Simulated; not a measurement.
# The AlP/GaP superlattice along [001]: levels across the interface, part 2 of 5

Aim: core levels and layer-resolved states across the AlP/GaP superlattice along [001].

DFT, PBE, plane-wave PAW, default files, scalar-relativistic.

So far: The structure; Relaxation.

## (3) Bands by layer

The main run: states along the in-plane path, weighed by the side they lie on, with the projected DOS and the planar potential.

The input, input.yaml:

```yaml
crystal:
  lattice:
    - [3.8540855109, 0.0, 0.0]
    - [0.0, 3.8540855109, 0.0]
    - [0.0, 0.0, 22.2151901769]
  atoms:
    - { symbol: Al, position: [0.0, 0.0, -0.000168729] }
    - { symbol: P, position: [0.5, 0.0, 0.0623818188] }
    - { symbol: Al, position: [0.5, 0.5, 0.1249535394] }
    - { symbol: P, position: [0.0, 0.5, 0.187524078] }
    - { symbol: Al, position: [0.0, 0.0, 0.2500946167] }
    - { symbol: P, position: [0.5, 0.0, 0.3126663373] }
    - { symbol: Al, position: [0.5, 0.5, 0.3752168851] }
    - { symbol: P, position: [0.0, 0.5, 0.4375184372] }
    - { symbol: Ga, position: [0.0, 0.0, 0.5002204657] }
    - { symbol: P, position: [0.5, 0.0, 0.5626656024] }
    - { symbol: Ga, position: [0.5, 0.5, 0.6250853429] }
    - { symbol: P, position: [0.0, 0.5, 0.687524078] }
    - { symbol: Ga, position: [0.0, 0.0, 0.7499628132] }
    - { symbol: P, position: [0.5, 0.0, 0.8123825537] }
    - { symbol: Ga, position: [0.5, 0.5, 0.8748276904] }
    - { symbol: P, position: [0.0, 0.5, 0.9375297189] }
kpoints:
  mp_grid: { grid: [6, 6, 2] }
scf:
  occupations: { method: fermi_dirac, width: 0.02 }
  n_extra_bands: 17
hamiltonian:
  xc: pbe
  pseudopotentials: { kind: paw }
output:
  forces: true
  stress: true
  write_potential: true
  volumetric_format: []
  efg: { contact_densities: true }
  dos:
    projected: true
    de: 0.05
    e_range: [-30, 12]
    nscf_kmesh: { grid: [10, 10, 2] }
    method: { smearing: { sigma: 0.1, scheme: gaussian } }
  eigenstates:
    kpoints:
      - [0.5, 0.5, 0.0]
      - [0.46428571, 0.46428571, 0.0]
      - [0.42857143, 0.42857143, 0.0]
      - [0.39285714, 0.39285714, 0.0]
      - [0.35714286, 0.35714286, 0.0]
      - [0.32142857, 0.32142857, 0.0]
      # [... 26 more points ...]
      - [0.5, 0.4, 0.0]
      - [0.5, 0.45, 0.0]
    e_range: [-8.0, 6.0]
    unfold:
      supercell_matrix: [[1, 0, 0], [0, 1, 0], [0, 0, 1]]
      layers: { axis: 3, edges: [0.12752, 0.31002, 0.62753, 0.81002] }
```

Started as:

```
$ dft run input.yaml --threads 8 --pin off --max-ram 12288MiB --backend cpu --events-out ev --progress --plain --runs-dir out
```

Numbers of over 12 decimals in the logs are rounded to 6 here.

What it wrote:

```text
[...]
Crystal: 16 atoms, lattice volume = 329.984 Å³
Basis set: ecut = 420 eV, 6491 PW (Γ), exchange–correlation on 54×54×300 points (8 copies of the dense FFT grid, shifted against one another)
Bands: 69, of which v1, the nominal top of the filled ones, is band 52 counted from 1 (51 counted from 0)
Symmetry: 8 space group operations
[...]
k-points: 20 of 72
[...]
SCF iter   1: F=—  HF=-23335.947351 eV  |F-HF|=—  |Δ(HF+E_count)|=         —  Δρ=1.35e-3  dr2=1.03e-2  ethr=1.77e-3  ⟨swp⟩=8.8  Hψ=6662  notcnv=0  defer=26
[...]
SCF iter   7: F=-23335.938223 eV  HF=-23335.938223 eV  |F-HF|=8.05e-8  |Δ(HF+E_count)|=   4.28e-7  Δρ=4.17e-6  dr2=3.86e-8  ethr=9.62e-11  ⟨swp⟩=18.4  Hψ=11686  notcnv=0
SCF 1 converged in 7 iterations: F = -23335.938223 eV  dr2 = 3.86e-8
[...]
NSCF: frozen V_eff on 42 k-points
[...]
SCF converged after 7 iterations
Free energy (F): -23335.938223 eV
[...]
Internal energy: -23335.938223 eV  (E = F + TS)
E sigma→0 (E₀):  -23335.938223 eV
Fermi energy:    6.702224 eV
[...]
--- Forces (eV/Å), atoms counted from 1 ---
  atom   1  Al     0.00000000     0.00000000    -0.00038205
  atom   2  P     -0.00000000     0.00000000     0.00050667
  atom   3  Al     0.00000000     0.00000000    -0.00063053
  atom   4  P     -0.00000000     0.00000000     0.00000000
  atom   5  Al     0.00000000     0.00000000     0.00063053
  atom   6  P     -0.00000000     0.00000000    -0.00050667
  atom   7  Al    -0.00000000     0.00000000     0.00038205
  atom   8  P     -0.00000000     0.00000000    -0.00113642
  atom   9  Ga    -0.00000000     0.00000000     0.00102921
  atom  10  P      0.00000000     0.00000000    -0.00072989
  atom  11  Ga    -0.00000000     0.00000000     0.00059119
  atom  12  P      0.00000000     0.00000000     0.00000000
  atom  13  Ga     0.00000000     0.00000000    -0.00059119
  atom  14  P      0.00000000     0.00000000     0.00072989
  atom  15  Ga     0.00000000     0.00000000    -0.00102921
  atom  16  P     -0.00000000     0.00000000     0.00113642
  max |Σ_I F_I| component: 4.44e-27 eV/Å
--- Stress (GPa, compression-positive) ---
        1.496089       0.000000      -0.000000
        0.000000       1.496089       0.000000
       -0.000000       0.000000       0.014670
  P = ⅓ Tr σ = 1.0023 GPa (10.023 kbar)
--- PAW observables at the nuclei: V_zz in 10²¹ V/m², potentials from the cell's mean, atoms counted from 1 ---
  atom   1  Al V_zz =    +0.161210   η = 0.5881   by run symmetry: allowed
            electrostatic potential = -1227.645167 V   contact ρ = 10084.219771 e/Å³
  atom   2  P  V_zz =    +0.369690   η = 0.1715   by run symmetry: allowed
            electrostatic potential = -1494.043706 V   contact ρ = 16017.387212 e/Å³
  atom   3  Al V_zz =    -0.136347   η = 0.0259   by run symmetry: allowed
            electrostatic potential = -1227.581323 V   contact ρ = 10084.185832 e/Å³
  atom   4  P  V_zz =    +0.319569   η = 0.0000   by run symmetry: allowed
            electrostatic potential = -1494.041663 V   contact ρ = 16017.359132 e/Å³
  atom   5  Al V_zz =    -0.136347   η = 0.0259   by run symmetry: allowed
            electrostatic potential = -1227.581323 V   contact ρ = 10084.185832 e/Å³
  atom   6  P  V_zz =    +0.369690   η = 0.1715   by run symmetry: allowed
            electrostatic potential = -1494.043706 V   contact ρ = 16017.387212 e/Å³
  atom   7  Al V_zz =    +0.161210   η = 0.5881   by run symmetry: allowed
            electrostatic potential = -1227.645167 V   contact ρ = 10084.219771 e/Å³
  atom   8  P  V_zz =    -2.227481   η = 0.6290   by run symmetry: allowed
            electrostatic potential = -1493.776257 V   contact ρ = 16018.338080 e/Å³
  atom   9  Ga V_zz =    +0.359005   η = 0.4382   by run symmetry: allowed
            electrostatic potential = -4129.141784 V   contact ρ = 187414.636446 e/Å³
  atom  10  P  V_zz =    +0.322859   η = 0.1747   by run symmetry: allowed
            electrostatic potential = -1493.479161 V   contact ρ = 16019.401169 e/Å³
  atom  11  Ga V_zz =    -0.234385   η = 0.0971   by run symmetry: allowed
            electrostatic potential = -4129.162449 V   contact ρ = 187414.816390 e/Å³
  atom  12  P  V_zz =    +0.360002   η = 0.0000   by run symmetry: allowed
            electrostatic potential = -1493.480615 V   contact ρ = 16019.426472 e/Å³
  atom  13  Ga V_zz =    -0.234385   η = 0.0971   by run symmetry: allowed
            electrostatic potential = -4129.162449 V   contact ρ = 187414.816390 e/Å³
  atom  14  P  V_zz =    +0.322859   η = 0.1747   by run symmetry: allowed
            electrostatic potential = -1493.479161 V   contact ρ = 16019.401169 e/Å³
  atom  15  Ga V_zz =    +0.359005   η = 0.4382   by run symmetry: allowed
            electrostatic potential = -4129.141784 V   contact ρ = 187414.636446 e/Å³
  atom  16  P  V_zz =    -2.227481   η = 0.6290   by run symmetry: allowed
            electrostatic potential = -1493.776257 V   contact ρ = 16018.338080 e/Å³
--- Band table (eV; the first three rows and the last of 20) ---
  k-point 0: bands = [... 48 lower, 5.3985, 5.8347, 5.9776, 5.9776, 7.4647, 7.7999, 7.9260, 8.1655, ... 13 higher]
  k-point 1: bands = [... 48 lower, 5.6299, 5.6299, 5.9203, 5.9203, 7.4650, 7.8113, 7.9925, 8.0897, ... 13 higher]
  k-point 2: bands = [... 48 lower, 5.4201, 5.4781, 5.5235, 5.9054, 7.9653, 8.3136, 8.3774, 8.6240, ... 13 higher]
  k-point 19: bands = [... 48 lower, 3.3717, 3.3766, 3.3941, 3.4110, 7.5549, 7.6192, 7.9213, 7.9504, ... 13 higher]
```

It took 21 s on 8 threads of AMD EPYC 9B14 (Zen 4), shared host; peak memory 1.9 GiB; 2.7 min of CPU time.

In the SCF lines HF is the Harris–Foulkes energy and dr2 the Hartree energy of the density residual, in eV; the loop may stop once dr2 is under the threshold and the program's other checks hold. Hψ counts applications of the Hamiltonian.

This step gave:

| Item | Value |
| --- | --- |
| gap on the k-mesh | 1.439 eV |
| zero of energy | valence-band maximum |
| share of occupied states in no projected shell | 0.0041 of the occupied states in the window |

A(k,E), total over k along the path and E. Zero: valence-band maximum.

Ten even steps from '0' (0.1 eV⁻¹) to '9' (14.9 eV⁻¹), each cell a mean:
```
00222313555455553311111112222223300
34224464225532224432112333434310243
42234320111443334333443221144322124
24432111000134442233222112100355542
22221000000012221100000110000002222
11000000000000000000000000000000011
00000000000000000000000000000000000
00000000000000100000000000000000000
00000000002344333321110000000000000
00000000232244444444434552000000000
00000034434523432334477669931000000
00003542221145354455521211276620000
33586344244566556311011234454377533
99853211336420002332122100016634699
65312345561001110122200022211266566
01233333200210002102121000000001110
00000121021000000020111000000000000
00012212100000000002011122222100000
34433221112211111211222322222334443
10121111100000000001122233323331001
44321111100111111101112222221113444
00000000000000000000000000000000000
```
Columns: k along the path (Å⁻¹) from 0 to 2.78; rows upwards: E (eV) from -6.97 to 3.97.

A(k,E), AlP middle over k along the path and E. Zero: valence-band maximum.

Ten even steps from '0' (0.01 eV⁻¹) to '9' (2.59 eV⁻¹), each cell a mean:
```
00222314756556662311111224322223300
44224464132432225532213454545310244
42234420003243333112453211024322124
23443111000213331232101001000464542
23331100000022222100000000000003332
22100000000000100000000000000000022
00000000000000000000000000000000000
00000000000000000000000000000000000
00000000001222221111000000000000000
00000000222255556444434431000000000
00000024545633533434588789931000000
00003653232245455465522311286620000
34597445345666667321011244455378633
99854211436410002432122100015744699
65312346561001210132200012211266556
01244344200221012203221000000001110
00000321122000000020211100000000000
00034323200000000003121133343311000
78864432222222222222454544456789887
21000000000000000000012222211000012
00000000000000000000000000000000000
00000000000000000000000000000000000
```
Columns: k along the path (Å⁻¹) from 0 to 2.78; rows upwards: E (eV) from -6.97 to 3.97.

A(k,E), GaP middle over k along the path and E. Zero: valence-band maximum.

Ten even steps from '_' (0.02 eV⁻¹) to '@' (2.78 eV⁻¹), each cell a mean:
```
____::::::--..----++++--==++==++----________________..::..::::----____
--==::--====++==--::****--::::::--::....____......::--::==--..__::==--
++--::--==--..__......++**==--==++====------::::::....====--::::..::++
::--==--::__....________--++++++--::::--------....::::____::==++**==::
::........________________..::::______________....____________......::
______________________________________________________________________
______________________________________________________________________
__________________________..::....____________________________________
__________________..--==++++--++====--::::..__________________________
________________------::::::--::------====::==++##--__________________
____________--==------==::::==::::--::--==####++==##@@==..____________
________--++==::::::....--==--==----======::..::____..##****::________
::--==%%**----==::--==++++**++++++--....__..__::------==----####++::::
@@@@%%++--::....----++==::____..::----......::..______..++++--==##@@@@
**++--..::--==++++++..____......__..::::..______....::....--**++++****
__..::------::--::____....______....__::......________________......__
____________::..__....______________..__..____________________________
__________::......____________________..__....__......________________
________::::....__....................__......::........______________
____..==::::......____________________....::::::========++**++::______
######==----::::::::................::::::--============------##%%%%##
....______________________________________________________________....
```
Columns: k along the path (Å⁻¹) from 0 to 2.78; rows upwards: E (eV) from -6.97 to 3.97.

Peaks of A(k,E) at the labelled points: for each region the eleven nearest the zero at most, each over 6 % of that point's highest, less those above the energy where the solved bands run out; weight and spread sum the levels within three half widths or 0.3 eV, so near peaks share levels. Peaks of the spectral function, the first 40 of 85 rows:

```
point   weight on  E (eV)  A (1/eV)  weight near the peak  rms spread of levels (eV)
    M       total    -3.4     9.693                     4                      0.127
    M       total   -3.14     12.64                    12                      0.195
    M       total   -2.94     23.21                    10                       0.11
    M       total   -2.86     22.89                    10                       0.11
    M       total   -2.48     17.24                     4                      0.003
    M       total    1.46     7.863                     2                      0.018
    M       total    1.96     8.507                     2                          0
    M       total    2.56     12.55                     4                      0.055
    M       total    3.06     15.59                     4                      0.018
    M  AlP middle    -5.3     2.977                 1.448                       0.09
    M  AlP middle    -3.4     2.014                 0.698                      0.123
    M  AlP middle   -2.94     3.867                 1.664                      0.105
    M  AlP middle   -2.86     4.225                 1.664                      0.105
    M  AlP middle   -2.48     3.516                 0.824                      0.003
    M  AlP middle    1.46     2.199                 0.565                      0.018
    M  AlP middle    1.96     1.315                 0.301                          0
    M  AlP middle    2.56     2.138                 0.643                       0.05
    M  AlP middle    3.08     3.043                 0.774                      0.016
    M  GaP middle   -6.38     4.333                 1.451                      0.046
    M  GaP middle    -3.4     1.523                 0.776                      0.123
    M  GaP middle   -3.14     2.818                 2.291                      0.178
    M  GaP middle   -2.96     4.661                     2                      0.112
    M  GaP middle   -2.48     2.751                  0.63                      0.003
    M  GaP middle    1.46      0.79                 0.189                      0.017
    M  GaP middle    1.96     1.708                 0.409                          0
    M  GaP middle    2.58     2.699                 0.787                      0.043
    M  GaP middle    3.06     2.877                 0.726                      0.017
    Γ       total   -2.36      9.94                     6                      0.111
    Γ       total   -2.12     17.08                     6                      0.111
    Γ       total    -1.5     23.99                     6                      0.009
    Γ       total   -0.62     13.63                     4                      0.037
    Γ       total       0     9.272                     3                      0.067
    Γ       total    1.48     4.617                     1                          0
    Γ       total    1.84      6.09                     2                      0.063
    Γ       total    1.94     6.436                     4                       0.16
    Γ       total    2.18     9.501                     5                      0.187
    Γ       total    2.44     9.423                     5                       0.19
    Γ       total    2.72     8.064                     4                      0.145
    Γ  AlP middle   -2.36     1.382                 1.122                      0.097
    Γ  AlP middle   -2.12     3.675                 1.122                      0.097
```

The DOS has structure finer than the step of the table below, so its rows give means over 0.5 eV, whole bins alone (the curve runs from -16.2 to 3.75 eV). Peaks (eV: height): total -14.35: 153; P 3p -5.25: 6.07, -2.05: 10.0, -1.55: 9.78, -1.05: 8.99; P 3s -14.45: 1.06, -9.75: 6.78, 3.15: 1.43; Ga 4p -2.45: 2.06, -2.05: 2.07, -1.65: 1.74, 2.75: 1.98; Al 3p -2.45: 2.05, -2.15: 2.06, 2.75: 1.95, 3.15: 2.08.

The DOS by E, zero at the valence-band maximum; means over each step; 7 of 8 lines; values in states/eV/cell:

```
E (eV)    total    P 3p     P 3s    Ga 4p    Al 3p    Ga 4s    Al 3s
 -15.0  0.00106       0   3.1e-5   6.3e-6        0        0        0
 -14.5     60.7   0.249    0.426   0.0886   0.0119   0.0203  0.00348
 -14.0     19.3  0.0577   0.0112  0.00538  0.00123   9.0e-4   1.9e-4
 -13.5        0       0        0        0        0        0        0
 -13.0        0       0        0        0        0        0        0
 -12.5  0.00194  1.5e-5   9.8e-4   4.7e-5   3.4e-5   7.6e-4   8.4e-5
 -12.0    0.649  0.0128    0.313   0.0523   0.0161    0.206   0.0404
 -11.5     2.29  0.0724     1.07    0.257    0.149    0.423    0.278
 -11.0     3.83   0.148     1.84    0.460    0.428    0.483    0.413
 -10.5     6.06   0.222     3.13    0.715    0.806    0.601    0.472
 -10.0     10.1   0.263     5.79     1.15     1.49    0.618    0.562
  -9.5     8.84   0.104     5.60     1.29     1.26    0.218    0.164
  -9.0    0.265  8.1e-4    0.173   0.0636   0.0160  0.00190   8.1e-4
  -8.5        0       0        0        0        0        0        0
  -8.0        0       0        0        0        0        0        0
  -7.5        0       0        0        0        0        0        0
  -7.0        0       0        0        0        0        0        0
  -6.5     1.36   0.610   0.0367   0.0551   0.0152    0.611   0.0176
  -6.0     7.61    3.40    0.372    0.576    0.192     2.81    0.184
  -5.5     6.65    3.40    0.342    0.310    0.400    0.851     1.30
  -5.0     6.72    3.57    0.451    0.218    0.457    0.378     1.59
  -4.5     3.20    1.67    0.392    0.143    0.202    0.296    0.460
  -4.0     2.43    1.32    0.281    0.177    0.206    0.189    0.229
  -3.5     8.48    5.08    0.297     1.35     1.20    0.219    0.258
  -3.0     8.77    5.34    0.277     1.35     1.21    0.240    0.271
  -2.5     11.8    7.55    0.238     1.77     1.68    0.210    0.241
  -2.0     12.5    8.43    0.172     1.74     1.71    0.146    0.173
  -1.5     12.4    8.85    0.126     1.58     1.46    0.114    0.120
  -1.0     9.36    7.11   0.0623     1.10    0.847   0.0545   0.0484
  -0.5     3.96    3.18   0.0176    0.443    0.216   0.0145   0.0138
   0.0    0.759   0.642  0.00119   0.0732   0.0236   8.7e-4   8.8e-4
   0.5   1.6e-4  1.4e-4        0   1.3e-5   3.7e-6        0        0
   1.0   4.2e-4       0   1.1e-4   6.4e-5   1.9e-4        0        0
   1.5    0.561  0.0348    0.117   0.0613    0.246   0.0185   0.0136
   2.0     3.04   0.442    0.484    0.466    0.718    0.353    0.175
   2.5     7.83    1.53     1.08     1.22     1.30     1.18    0.475
   3.0     11.7    2.59     1.38     1.59     1.89     1.52     1.04
   3.5     10.5    2.37     1.05     1.40     1.82    0.791     1.38
```

Sums over each group's atoms; a table of it gives point samples, which can step over narrow peaks. Table of DOS of the group by E, zero at the valence-band maximum; 7 of 16 lines; values in states/eV:

```
E (eV)  other atoms: P 3p  other atoms: P 3s  other atoms: Ga 4p  other atoms: Al 3p  AlP middle: P 3p  GaP middle: P 3p  other atoms: Ga 4s
   -15                  0                  0                   0                   0                 0                 0                   0
   -14            0.00271             4.7e-4              2.7e-4              8.0e-5                 0           0.00113              3.9e-5
   -13                  0                  0                   0                   0                 0                 0                   0
   -12            0.00822              0.228              0.0311              0.0126            1.5e-4           0.00219               0.166
   -11              0.110               1.32               0.331               0.320            0.0150            0.0204               0.352
   -10              0.202               4.39               0.878                1.11            0.0302            0.0390               0.444
    -9             3.3e-5            0.00870             0.00327              7.7e-4                 0            7.7e-6              7.4e-5
    -8                  0                  0                   0                   0                 0                 0                   0
    -7                  0                  0                   0                   0                 0                 0                   0
    -6               2.04              0.231               0.343               0.128            0.0190             0.637                1.72
    -5               2.61              0.374               0.195               0.350             0.725             0.195               0.273
    -4              0.781              0.196              0.0761              0.0946             0.164            0.0849               0.115
    -3               3.88              0.239               0.940               0.867             0.678             0.600               0.202
    -2               6.45              0.141                1.34                1.31              1.19             0.976               0.107
    -1               6.00             0.0474               0.909               0.724              1.05             0.915              0.0406
     0              0.396             1.6e-4              0.0433              0.0148            0.0148             0.134              1.3e-4
     1                  0                  0                   0                   0                 0                 0                   0
     2              0.342              0.376               0.405               0.536            0.0374            0.0590               0.305
     3               1.90               1.06                1.14                1.38             0.214             0.475                1.19
```

(Part 2 of 5 ends here.)

[Logs are printed without paths, hosts, clocks, repeated set-up lines and the standing remarks that a program may print on its own settings, such as how far it seeks lower states.]

[Hosts, paths, dates, database ids (printed as entryN), source tags and the programs' standing remarks are cut or masked in the printed files.]

[Maps of the electrostatic potential energy from the program leave out the sawtooth potential of an applied field or a dipole correction, so their vacuum need not be flat; work functions include it.]
